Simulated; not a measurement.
**Ca_Al-Bi_N (0) in a 72-atom cell of AlN (P6_3mc)**

One charge state (0) of a complex in AlN (P6_3mc), run in a cell of 72 host atoms with 1 Al and 1 N taken out and 1 Ca and 1 Bi put in.

Main program and level: unnamed code; plane-wave PAW DFT, r2SCAN; relaxation and single points of a defect supercell.

### 1. Set-up

The cell holds 72 atoms: 35 Al, 35 N, 1 Bi and 1 Ca. Its edges and angles: a = 9.320 Å, b = 9.320 Å, c = 9.956 Å, α = 90.0°, β = 90.0°, γ = 120.0°. It derives from AlN (space group P6_3mc). Nearest the centre at fractional (0.333, 0.500, 0.470): Ca34 at 0.94 Å, Bi11 at 0.94 Å, Al9 at 2.37 Å, N40 at 2.37 Å, Al2 at 2.39 Å, N43 at 2.39 Å, N35 at 2.39 Å, Al10 at 2.39 Å.

Structure file:

```xyz
72
Lattice="9.3196 0.0000 0.0000 -4.6598 8.0710 0.0000 0.0000 0.0000 9.9565" Properties=species:S:1:pos:R:3 pbc="T T T"
Al    1.5533    0.8968    2.4852
Al    0.0000    1.7936    4.9743
N     1.5533    0.8968    4.3848
N     0.0000    1.7936    1.8957
Al    1.5533    0.8968    7.4634
Al    0.0000    1.7936    9.9525
N     1.5533    0.8968    9.3631
N     0.0000    1.7936    6.8739
Al    0.0000    3.5871    2.4852
Al   -1.5533    4.4839    4.9743
Bi    0.0000    3.5871    4.3848
N    -1.5533    4.4839    1.8957
Al    0.0000    3.5871    7.4634
Al   -1.5533    4.4839    9.9525
N     0.0000    3.5871    9.3631
N    -1.5533    4.4839    6.8739
Al   -1.5533    6.2774    2.4852
Al   -3.1065    7.1742    4.9743
N    -1.5533    6.2774    4.3848
N    -3.1065    7.1742    1.8957
Al   -1.5533    6.2774    7.4634
Al   -3.1065    7.1742    9.9525
N    -1.5533    6.2774    9.3631
N    -3.1065    7.1742    6.8739
Al    4.6598    0.8968    2.4852
Al    3.1065    1.7936    4.9743
N     4.6598    0.8968    4.3848
N     3.1065    1.7936    1.8957
Al    4.6598    0.8968    7.4634
Al    3.1065    1.7936    9.9525
N     4.6598    0.8968    9.3631
N     3.1065    1.7936    6.8739
Al    3.1065    3.5871    2.4852
Ca    1.5533    4.4839    4.9743
N     3.1065    3.5871    4.3848
N     1.5533    4.4839    1.8957
Al    3.1065    3.5871    7.4634
Al    1.5533    4.4839    9.9525
N     3.1065    3.5871    9.3631
N     1.5533    4.4839    6.8739
Al    1.5533    6.2774    2.4852
Al    0.0000    7.1742    4.9743
N     1.5533    6.2774    4.3848
N     0.0000    7.1742    1.8957
Al    1.5533    6.2774    7.4634
Al    0.0000    7.1742    9.9525
N     1.5533    6.2774    9.3631
N     0.0000    7.1742    6.8739
Al    7.7663    0.8968    2.4852
Al    6.2130    1.7936    4.9743
N     7.7663    0.8968    4.3848
N     6.2130    1.7936    1.8957
Al    7.7663    0.8968    7.4634
Al    6.2130    1.7936    9.9525
N     7.7663    0.8968    9.3631
N     6.2130    1.7936    6.8739
Al    6.2130    3.5871    2.4852
Al    4.6598    4.4839    4.9743
N     6.2130    3.5871    4.3848
N     4.6598    4.4839    1.8957
Al    6.2130    3.5871    7.4634
Al    4.6598    4.4839    9.9525
N     6.2130    3.5871    9.3631
N     4.6598    4.4839    6.8739
Al    4.6598    6.2774    2.4852
Al    3.1065    7.1742    4.9743
N     4.6598    6.2774    4.3848
N     3.1065    7.1742    1.8957
Al    4.6598    6.2774    7.4634
Al    3.1065    7.1742    9.9525
N     4.6598    6.2774    9.3631
N     3.1065    7.1742    6.8739
```

Screening for the image-charge correction: ε∞ = (4.49, 4.49, 4.72), ε0 = (8.15, 8.15, 9.65), computed on the host (DFPT, PBEsol, on the r2SCAN cell), and a cell off the functional's own equilibrium shifts the ionic part.

The cell's shortest repeat is 9.3 Å.

Spin is on, and the cell's moment is fixed at 1 μB.

### 2. Geometry, r2SCAN

Random displacements of about 0.05 Å break the site symmetry at the start, so that the relaxation can reach a distorted minimum if there is one. Forces are taken at one point at (¼, ¼, ¼). The electron count is odd, so at least one spin is unpaired; this run locks the moment at 1 μB.

q0_M1.relax/input.yaml reads:

```yaml
crystal:
  lattice:
    - [3.10652185, 3.0e-08, 0.0]
    - [-1.55326095, 2.69032682, 0.0]
    - [0.0, 0.0, 4.97823886]
  atoms:
    - { symbol: Al, position: [0.66666667, 0.33333333, 0.49920333] }
    - { symbol: Al, position: [0.33333333, 0.66666667, 0.99920333] }
    - { symbol: "N", position: [0.66666667, 0.33333333, 0.88079667] }
    - { symbol: "N", position: [0.33333333, 0.66666667, 0.38079667] }
  supercell: [3, 3, 2]
  defects:
    - { substitution: { at: 33, symbol: Ca } }
    - { substitution: { at: 10, symbol: Bi } }
basis:
  ecutwfc: 500
  xc_grid: 2
hamiltonian:
  xc: r2scan
  pseudopotentials: { kind: paw, paw: { folder: soft_1 } }
kpoints:
  mp_grid: { grid: [1, 1, 1], shift: [0.25, 0.25, 0.25] }
magnetization:
  spin_polarized: true
  initial_magnetization: 1
  spin_locking: { lock_magnetization: hard }
scf:
  occupations: { method: fixed }
  max_iter: 60
output:
  forces: true
  charged_corrections:
    epsilon: [4.49, 4.49, 4.72]
    static_epsilon: [8.15, 8.15, 9.65]
    defect_position: [0.333333, 0.5, 0.47]
relax:
  f_tol: 0.02
  max_steps: 80
  random_displacement: { amplitude: 0.05, seed: 9305 }
checkpoint:
  write: "../q0_M1.relax.run"
  compress: false
  write_wavefunctions: true
  write_every: 100000
```

The run is started by

```console
$ dft run input.yaml --threads 4 --pin off --max-ram 7536MiB --backend cpu --events-out ev --progress --plain --runs-dir out
```

Numbers of over 12 decimals in the logs are rounded to 6 here.

The log of the run:

```text
[... repeated set-up lines and file paths are left out, and long positions are rounded to six places ...]
Warning: This run holds its total moment fixed (magnetization.spin_locking.lock_magnetization: hard) and mixes its density by anderson or broyden (scf.mixing.algorithm, typed or taken by auto). [...]
Engine: dft, aarch64-unknown-linux-gnu
Pseudopotentials: kind: paw
Pseudopotential: Al, paw, valence charge 3, recommended cutoff 500 eV (meta_gga), soft_1/Al.paw
Pseudopotential: N, paw, valence charge 5, recommended cutoff 500 eV (meta_gga), soft_1/N.paw
Pseudopotential: Bi, paw, valence charge 15, recommended cutoff 500 eV (meta_gga), soft_1/Bi.paw
Pseudopotential: Ca, paw, valence charge 10, recommended cutoff 500 eV (meta_gga), soft_1/Ca.paw
Functional definition: r2SCAN
  parameter k0 = 0.174
  parameter k1 = 0.065
  parameter a1 = 4.9479
  exchange = r2scan_x(k0 = k0, k1 = k1, a1 = a1)
  correlation = r2scan_c
Crystal: 72 atoms, lattice volume = 748.907 Å³
Basis set: ecut = 500 eV, 18913 PW (Γ), exchange–correlation on 144×144×150 points (8 copies of the dense FFT grid, shifted against one another)
Bands: 225, of which v1, the nominal top of the filled ones, is band 153 counted from 1 (152 counted from 0)
Symmetry: 1 space group operations
k-points: 1
Non-local potential: Al, projectors of the file, l = 0: 2, l = 1: 2, l = 2: 1
Non-local potential: N, projectors of the file, l = 0: 2, l = 1: 2, l = 2: 1
Non-local potential: Bi, projectors of the file, l = 0: 2, l = 1: 2, l = 2: 2, l = 3: 1
Non-local potential: Ca, projectors of the file, l = 0: 3, l = 1: 2, l = 2: 2
PAW form: soft (Blöchl's): semilocal exchange-correlation on the pseudo side does not see the compensation charge
PAW frozen core: Al, regenerated for the run's functional (the file was generated under x = pbe(κ = 0.804, μ = 0.219515), c = pbe(β = 0.066725))
PAW frozen core: N, regenerated for the run's functional (the file was generated under x = pbe(κ = 0.804, μ = 0.219515), c = pbe(β = 0.066725))
PAW frozen core: Bi, regenerated for the run's functional (the file was generated under x = pbe(κ = 0.804, μ = 0.219515), c = pbe(β = 0.066725))
PAW frozen core: Ca, regenerated for the run's functional (the file was generated under x = pbe(κ = 0.804, μ = 0.219515), c = pbe(β = 0.066725))
PAW one-centre angular grid: Al, 302 points (default); XC on 160 Gauss nodes
PAW one-centre angular grid: N, 302 points (default); XC on 160 Gauss nodes
PAW one-centre angular grid: Bi, 590 points (default); XC on 160 Gauss nodes
PAW one-centre angular grid: Ca, 302 points (default); XC on 160 Gauss nodes
Initial density: superposition of atomic densities (chi_scale 0.1, normalization cell, long waves kept (reshape's long-wave potential 0.51 eV rms))
Starting moments: Σ|m| = 1 μB on 72 of 72 sites
Initial wavefunctions: pseudopotential atomic-orbital guess
Functional: x = r2scan, c = r2scan; τ floored in thin density (d = 2e-4 eV/Å³)
SCF iter   1: F=—  HF=-46742.320779 eV  |F-HF|=—  |Δ(HF+E_count)|=         —  Δρ=6.66e-2 (↑6.66e-2 ↓6.57e-2)  dr2=2.03e2  dr2_τ=4.77e0  dr2_m=8.01e-2  M=1.000 μB ∫|m|=1.007 μB  β_m=1.20  ethr=3.10e-3  ⟨swp⟩=8.0  Hψ=2244  notcnv=0  defer=137
preconditioner: auto → Resta (q_TF=auto, 2.349 Å⁻¹)  ε∞=3.4  [insulator: Δε(μ)=0.109 eV  Ē_g=14.884 eV  n_scr=162 (ndim 8)  ℏωp=23.0 eV  f_vac=0.000  ε∞_Penn≈3.4]
spin=Collinear: Resta preconditioning applied to the charge; magnetization (m = ρ↑ − ρ↓) channel mixes plain (no charge-response kernel on spin).
SCF iter   2: F=—  HF=-46703.747126 eV  |F-HF|=—  |Δ(HF+E_count)|=    3.86e1  Δρ=3.65e-2 (↑3.58e-2 ↓3.65e-2)  dr2=5.58e1  dr2_τ=3.65e-1  dr2_m=1.36e-1  M=1.000 μB ∫|m|=1.224 μB  β_m=1.20  ethr=3.10e-3  ⟨swp⟩=7.0  Hψ=815  notcnv=0  defer=140  κ⁻¹=1.0e0(r=1)
SCF iter   3: F=—  HF=-46696.646382 eV  |F-HF|=—  |Δ(HF+E_count)|=    7.10e0  Δρ=1.81e-2 (↑1.80e-2 ↓1.81e-2)  dr2=6.78e0  dr2_τ=8.38e-2  dr2_m=9.11e-2  M=1.000 μB ∫|m|=1.307 μB  β_m=1.20  ethr=3.10e-3  ⟨swp⟩=6.5  Hψ=831  notcnv=0  defer=139  κ⁻¹=8.2e-2(r=2)
SCF iter   4: F=—  HF=-46697.343264 eV  |F-HF|=—  |Δ(HF+E_count)|=   6.97e-1  Δρ=1.25e-2 (↑1.25e-2 ↓1.25e-2)  dr2=2.53e0  dr2_τ=3.49e-2  dr2_m=3.58e-3  M=1.000 μB ∫|m|=1.182 μB  β_m=1.20  ethr=2.22e-3  ⟨swp⟩=3.0  Hψ=482  notcnv=0  defer=136  κ⁻¹=7.5e-3(r=3)
SCF iter   5: F=—  HF=-46697.480202 eV  |F-HF|=—  |Δ(HF+E_count)|=   1.37e-1  Δρ=3.42e-3 (↑3.42e-3 ↓3.36e-3)  dr2=2.04e-1  dr2_τ=3.59e-3  dr2_m=5.89e-3  M=1.000 μB ∫|m|=1.158 μB  β_m=1.20  ethr=8.29e-4  ⟨swp⟩=4.0  Hψ=337  notcnv=0  defer=141  κ⁻¹=2.3e-3(r=4)
SCF iter   6: F=—  HF=-46697.523427 eV  |F-HF|=—  |Δ(HF+E_count)|=   4.32e-2  Δρ=1.23e-3 (↑1.16e-3 ↓1.23e-3)  dr2=4.35e-2  dr2_τ=4.31e-4  dr2_m=6.31e-4  M=1.000 μB ∫|m|=1.142 μB  β_m=1.20  ethr=6.69e-5  ⟨swp⟩=3.0  Hψ=692  notcnv=0  defer=141  κ⁻¹=2.3e-4(r=5)
SCF iter   7: F=—  HF=-46697.522949 eV  |F-HF|=—  |Δ(HF+E_count)|=   4.79e-4  Δρ=6.04e-4 (↑6.03e-4 ↓6.04e-4)  dr2=8.49e-3  dr2_τ=1.15e-4  dr2_m=8.20e-5  M=1.000 μB ∫|m|=1.140 μB  β_m=1.20  ethr=1.43e-5  ⟨swp⟩=4.0  Hψ=621  notcnv=0  defer=141  κ⁻¹=9.2e-5(r=6)
SCF iter   8: F=—  HF=-46697.524003 eV  |F-HF|=—  |Δ(HF+E_count)|=   1.05e-3  Δρ=2.91e-4 (↑2.80e-4 ↓2.91e-4)  dr2=1.45e-3  dr2_τ=2.29e-5  dr2_m=1.19e-5  M=1.000 μB ∫|m|=1.140 μB  β_m=1.20  ethr=2.78e-6  ⟨swp⟩=4.5  Hψ=719  notcnv=0  defer=141  κ⁻¹=6.5e-6(r=7)
SCF iter   9: F=—  HF=-46697.524278 eV  |F-HF|=—  |Δ(HF+E_count)|=   2.74e-4  Δρ=1.20e-4 (↑1.18e-4 ↓1.20e-4)  dr2=2.78e-4  dr2_τ=3.56e-6  dr2_m=2.10e-6  M=1.000 μB ∫|m|=1.139 μB  β_m=1.20  ethr=4.75e-7  ⟨swp⟩=2.0  Hψ=615  notcnv=0  defer=141  κ⁻¹=1.2e-6(r=8)
SCF iter  10: F=—  HF=-46697.524366 eV  |F-HF|=—  |Δ(HF+E_count)|=   8.84e-5  Δρ=4.06e-5 (↑4.04e-5 ↓4.06e-5)  dr2=4.99e-5  dr2_τ=4.56e-7  dr2_m=2.74e-7  M=1.000 μB ∫|m|=1.139 μB  β_m=1.20  ethr=9.12e-8  ⟨swp⟩=2.0  Hψ=611  notcnv=0  defer=141  κ⁻¹=8.7e-7(r=8)
SCF iter  11: F=—  HF=-46697.524370 eV  |F-HF|=—  |Δ(HF+E_count)|=   3.42e-6  Δρ=1.84e-5 (↑1.84e-5 ↓1.75e-5)  dr2=5.29e-6  dr2_τ=1.19e-7  dr2_m=1.30e-7  M=1.000 μB ∫|m|=1.139 μB  β_m=1.20  ethr=3.28e-9  ⟨swp⟩=4.0  Hψ=1182  notcnv=0  κ⁻¹=1.6e-6(r=8)
SCF iter  12: F=-46697.524369 eV  HF=-46697.524369 eV  |F-HF|=3.40e-7  |Δ(HF+E_count)|=   7.10e-7  Δρ=9.99e-6 (↑9.81e-6 ↓9.99e-6)  dr2=1.36e-6  dr2_τ=3.68e-8  dr2_m=1.16e-8  M=1.000 μB ∫|m|=1.139 μB  ethr=1.74e-9  ⟨swp⟩=3.5  Hψ=1067  notcnv=0
SCF 1 converged in 12 iterations: F = -46697.524369 eV  dr2 = 1.36e-6
  greatest PAW one-centre occupation: 0.998 electrons in one spin orbital (limit 2), on the Ca atom at site 33 (counted from 0), in its partial waves of l = 1
[...]
relax step   8: F+E_penalty+E_count = -46722.26464960 eV  Δ(F+E_penalty+E_count) = -4.465e-2 eV  max|allowed force component| = 2.886e-1 eV/Å  Δτ_max = 0.0910 Å  (8 SCF iters, dr2 threshold 1.68e-5 eV, accepted)
relax step   9: F+E_penalty+E_count = -46722.27844813 eV  Δ(F+E_penalty+E_count) = -1.380e-2 eV  max|allowed force component| = 1.103e-1 eV/Å  Δτ_max = 0.0334 Å  (7 SCF iters, dr2 threshold 3.46e-5 eV, accepted)
relax step  10: F+E_penalty+E_count = -46722.28021064 eV  Δ(F+E_penalty+E_count) = -1.763e-3 eV  max|allowed force component| = 4.467e-2 eV/Å  Δτ_max = 0.0154 Å  (8 SCF iters, dr2 threshold 1.78e-6 eV, accepted)
SCF iter   1: F=—  HF=-46722.281094 eV  |F-HF|=—  |Δ(HF+E_count)|=         —  Δρ=1.11e-4 (↑9.88e-5 ↓1.11e-4)  dr2=4.24e-4  dr2_τ=2.64e-4  dr2_m=6.34e-6  M=1.000 μB ∫|m|=1.166 μB  β_m=1.20  ethr=1.05e-6  ⟨swp⟩=5.0  Hψ=881  notcnv=0  defer=141
SCF iter   2: F=—  HF=-46722.281270 eV  |F-HF|=—  |Δ(HF+E_count)|=   1.76e-4  Δρ=6.98e-5 (↑6.87e-5 ↓6.98e-5)  dr2=1.83e-4  dr2_τ=6.02e-7  dr2_m=4.69e-7  M=1.000 μB ∫|m|=1.166 μB  β_m=1.20  ethr=1.39e-7  ⟨swp⟩=2.0  Hψ=772  notcnv=0  defer=140  κ⁻¹=1.0e0(r=1)
SCF iter   3: F=—  HF=-46722.281236 eV  |F-HF|=—  |Δ(HF+E_count)|=   3.39e-5  Δρ=3.62e-5 (↑3.62e-5 ↓3.62e-5)  dr2=4.42e-5  dr2_τ=2.01e-7  dr2_m=8.18e-8  M=1.000 μB ∫|m|=1.166 μB  β_m=1.20  ethr=5.98e-8  ⟨swp⟩=2.0  Hψ=619  notcnv=0  defer=134  κ⁻¹=1.4e-1(r=2)
SCF iter   4: F=—  HF=-46722.280692 eV  |F-HF|=—  |Δ(HF+E_count)|=   5.44e-4  Δρ=1.58e-5 (↑1.58e-5 ↓1.46e-5)  dr2=6.29e-6  dr2_τ=4.57e-8  dr2_m=4.59e-8  M=1.000 μB ∫|m|=1.166 μB  β_m=1.20  ethr=1.45e-8  ⟨swp⟩=2.0  Hψ=619  notcnv=0  defer=134  κ⁻¹=6.7e-3(r=3)
SCF iter   5: F=—  HF=-46722.280692 eV  |F-HF|=—  |Δ(HF+E_count)|=   1.70e-7  Δρ=6.71e-6 (↑6.23e-6 ↓6.71e-6)  dr2=1.03e-6  dr2_τ=7.57e-9  dr2_m=1.69e-8  M=1.000 μB ∫|m|=1.166 μB  β_m=1.20  ethr=2.06e-9  ⟨swp⟩=2.0  Hψ=579  notcnv=0  defer=134  κ⁻¹=1.1e-3(r=4)
SCF iter   6: F=—  HF=-46722.280692 eV  |F-HF|=—  |Δ(HF+E_count)|=   7.28e-8  Δρ=3.68e-6 (↑3.68e-6 ↓3.59e-6)  dr2=3.23e-7  dr2_τ=2.27e-9  dr2_m=2.64e-9  M=1.000 μB ∫|m|=1.166 μB  β_m=1.20  ethr=3.36e-10  ⟨swp⟩=2.0  Hψ=619  notcnv=0  defer=134  κ⁻¹=4.6e-4(r=5)
SCF iter   7: F=—  HF=-46722.280692 eV  |F-HF|=—  |Δ(HF+E_count)|=   5.57e-8  Δρ=1.26e-6 (↑1.26e-6 ↓1.23e-6)  dr2=3.50e-8  dr2_τ=3.67e-10  dr2_m=1.25e-9  M=1.000 μB ∫|m|=1.166 μB  β_m=1.20  ethr=3.28e-11  ⟨swp⟩=2.0  Hψ=1382  notcnv=0  κ⁻¹=8.6e-5(r=6)
SCF iter   8: F=-46722.280692 eV  HF=-46722.280692 eV  |F-HF|=1.83e-9  |Δ(HF+E_count)|=   1.57e-8  Δρ=6.47e-7 (↑6.33e-7 ↓6.47e-7)  dr2=9.74e-9  dr2_τ=9.17e-11  dr2_m=1.18e-10  M=1.000 μB ∫|m|=1.166 μB  ethr=1.15e-11  ⟨swp⟩=3.0  Hψ=1066  notcnv=0
SCF 11 converged in 8 iterations: F = -46722.280692 eV  dr2 = 9.74e-9
relax step  11: F+E_penalty+E_count = -46722.28069244 eV  Δ(F+E_penalty+E_count) = -4.818e-4 eV  max|allowed force component| = 1.708e-2 eV/Å  Δτ_max = 0.0044 Å  (8 SCF iters, accepted)
NSCF: frozen V_eff on 1 k-points
the band table was solved once a step of the walk had ended and its energy, with any forces and stress, was formed, with the checks that follow a solve (2421 applications of the Hamiltonian). They found nothing against the state; [...]
iter 1 solved again at ethr=3.19e-12 eV; its pass at ethr=3.10e-3 eV (dr2=9.72e-9 eV) is discarded
SCF iter   1: F=—  HF=-46722.280692 eV  |F-HF|=—  |Δ(HF+E_count)|=         —  Δρ=6.47e-7 (↑6.33e-7 ↓6.47e-7)  dr2=9.74e-9  dr2_τ=9.17e-11  dr2_m=1.19e-10  M=1.000 μB ∫|m|=1.166 μB  β_m=1.20  ethr=3.19e-12  ⟨swp⟩=1.0  Hψ=1250  notcnv=0
SCF iter   2: F=-46722.280692 eV  HF=-46722.280692 eV  |F-HF|=1.67e-9  |Δ(HF+E_count)|=   2.00e-9  Δρ=4.67e-7 (↑4.52e-7 ↓4.67e-7)  dr2=5.19e-9  dr2_τ=4.32e-11  dr2_m=2.09e-11  M=1.000 μB ∫|m|=1.166 μB  ethr=3.19e-12  ⟨swp⟩=2.5  Hψ=762  notcnv=0
SCF 12 converged in 2 iterations: F = -46722.280692 eV  dr2 = 5.19e-9
NSCF: frozen V_eff on 1 k-points
the band table was solved once a step of the walk had ended and its energy, with any forces and stress, was formed, with the checks that follow a solve (1558 applications of the Hamiltonian). They found nothing against the state; [...]
SCF converged after 2 iterations
Stability not checked: this state was not tested for a lower state beside it, because the mixer in use, unlike msr1, does not test its closes by its own steps (another_mixer; see scf.mixing.algorithm and scf.lower_state_search)
Magnetization: 1.0000 μB (153.0000 up, 152.0000 down)
Absolute magnetization: 1.1766 μB (∫|ρ↑−ρ↓|, with the PAW one-centre terms)
Spin contamination: 0.0062 ħ² per cell (⟨S²⟩ above its minimum at these occupations)
Per-site moments (μB) at R_I (Å): [(1.1875734181912057e-5, 0.774856), (0.000481214, 0.760596), (0.00144027, 0.753007), [... 69 left out ...]
Free energy (F): -46722.280692 eV
Harris-Foulkes:  -46722.280692 eV  (|F-HF|=1.67e-9)
Internal energy: -46722.280692 eV  (E = F + TS)
E sigma→0 (E₀):  -46722.280692 eV
Fermi energy:    9.307464 (↑ 9.146400, ↓ 9.307464) eV
--- Per-component energies (eV) ---
  E_band       = 333.791811
  E_kinetic    = 6090.347779
  E_local      = -9486.205751  (includes V_loc(G=0)·N_el)
  E_nonlocal   = 2033.747657
  E_hartree    = 3586.846130
  E_xc         = -3656.069355
  E_vxc        = -4471.714818  (∫ρ·V_xc dr)
  E_paw        = -32742.894773  (= ΣΔE_a)
  E_vpaw       = -1246.757260  (= ΣTr[D̂ρ^β])
  E_aug_tail   = 0.000358  (compensation charges beyond the density's cutoff)
  E_vtau       = 240.681903  (kinetic-family band-sum trace: ∫τ·v_τ [+ j·A + Jᵃ·Aᵃ] dr)
  E_ewald      = -12545.568881
  E_core_change = -2.483855  (= ΣΔE_core)
  E_smearing   = -0.000000  (= −TS)
  E_closure    = -0.000000  (closes the sum)
  Σ components = -46722.280692   (vs F -46722.280692, Δ=0.00e0)
--- Forces (eV/Å), atoms counted from 1 ---
  atom   1  Al    -0.00292561    -0.00051365    -0.00216589
  atom   2  Al    -0.00902272     0.00065642    -0.00583623
  [... 6 atoms left out ...]
  atom   9  Al    -0.00287612    -0.00234533     0.00457081
  atom  10  Al    -0.01075504    -0.00265902    -0.00102419
  atom  11  Bi    -0.01458920    -0.01337374    -0.00542103
  [... 1 atom left out ...]
  atom  13  Al     0.00615176     0.00377033     0.00281508
  [... 20 atoms left out ...]
  atom  34  Ca     0.00622220     0.00993633     0.01246844
  atom  35  N     -0.00511442    -0.00120885    -0.00010724
  atom  36  N     -0.00358857    -0.00287264     0.00386880
  [... 3 atoms left out ...]
  atom  40  N     -0.00288937    -0.00023901    -0.00401114
  [... 2 atoms left out ...]
  atom  43  N      0.00034984     0.00569940     0.00068686
  [... 29 atoms left out ...]
  max |Σ_I F_I| component: 2.16e-2 eV/Å
--- Band table (eV) ---
  k-point 0 ↑: bands = ["-31.4291", "-13.1241", "-12.9814", "-12.8865", [... 217 left out ...] "18.4859", "18.5647", "18.6139", "18.7006"]
  k-point 0 ↓: bands = ["-31.3692", "-12.9443", "-12.8506", "-12.7791", [... 217 left out ...] "18.5050", "18.5953", "18.6440", "18.7234"]
--- Relaxed structure (11 steps of the walk, 11 accepted, 0 SCFs on fresh bases) ---
  F+E_penalty+E_count = -46722.28069244 eV   max|allowed force component| = 1.708e-2 eV/Å
  atoms:
    - { symbol: Al, position: [0.218641, 0.109907, 0.249696] }
    - { symbol: Al, position: [0.103199, 0.194543, 0.517139] }
    [... 6 atoms left out ...]
    - { symbol: Al, position: [0.229463, 0.446886, 0.169394] }
    - { symbol: Al, position: [0.103719, 0.579080, 0.519751] }
    - { symbol: Bi, position: [0.269457, 0.469747, 0.420585] }
    [... 1 atom left out ...]
    - { symbol: Al, position: [0.214400, 0.440807, 0.755677] }
    [... 20 atoms left out ...]
    - { symbol: Ca, position: [0.559302, 0.617032, 0.554092] }
    - { symbol: N, position: [0.569488, 0.430062, 0.426038] }
    - { symbol: N, position: [0.462201, 0.564068, 0.162806] }
    [... 3 atoms left out ...]
    - { symbol: N, position: [0.443295, 0.555491, 0.755210] }
    [... 2 atoms left out ...]
    - { symbol: N, position: [0.575955, 0.815112, 0.425539] }
    [... 29 atoms left out ...]
```

Wall time 6.1 min (4 threads of Arm Neoverse V1, shared host); peak memory 2.8 GiB; 24 min of CPU time.

Step by step:

| step | energy less that of the first step (eV) | largest force component (eV/Å) |
| --- | --- | --- |
| 1 | 0.0000 | 25.9480 |
| 2 | -12.6170 | 11.4486 |
| 3 | -20.9776 | 5.2352 |
| 4 | -23.4572 | 2.1433 |
| 5 | -24.0807 | 1.4252 |
| 6 | -24.5540 | 0.4133 |
| 7 | -24.6956 | 0.4475 |
| 8 | -24.7403 | 0.2886 |
| 9 | -24.7541 | 0.1103 |
| 10 | -24.7558 | 0.0447 |
| 11 | -24.7563 | 0.0171 |

The atoms that moved most (Å, from the sites as typed, ahead of the random displacement, the mean shift of all atoms taken out):

| atom | dx | dy | dz | length |
| --- | --- | --- | --- | --- |
| Ca34 | 0.785 | 0.493 | 0.543 | 1.074 |
| Al9 | 0.057 | 0.016 | -0.798 | 0.800 |
| N40 | -0.010 | -0.004 | 0.646 | 0.646 |
| Bi11 | 0.323 | 0.201 | -0.196 | 0.428 |
| N43 | 0.017 | 0.298 | -0.147 | 0.332 |
| Al10 | -0.178 | 0.186 | 0.202 | 0.327 |
| N36 | 0.127 | 0.065 | -0.274 | 0.309 |
| Al38 | 0.064 | 0.035 | -0.296 | 0.305 |

The largest force component ends at 0.0171 eV/Å, within the tolerance of 0.02 eV/Å. The energy fell by 24.76 eV, counted from the randomly displaced start.

Neighbours of the ideal centre at the end:

| atom | distance (Å) |
| --- | --- |
| Bi11 | 0.713 |
| Ca34 | 2.007 |
| Al2 | 2.611 |
| N35 | 2.626 |
| Al10 | 2.635 |
| N43 | 2.700 |
| N40 | 2.975 |
| Al13 | 3.002 |

[end of part 1 of 3]

[Logs are printed without paths, hosts, clocks, repeated set-up lines and the standing remarks that a program may print on its own settings, such as how far it seeks lower states.]

[Hosts, paths, dates, database ids (printed as entryN), source tags and the programs' standing remarks are cut or masked in the printed files.]

[A defect's name tells the site on which it was built; relaxed atoms can leave that site.]

[For some hosts the program warned that the k-mesh of the response run may be too coarse for force constants and the static dielectric constant; such warnings are not shown here.]
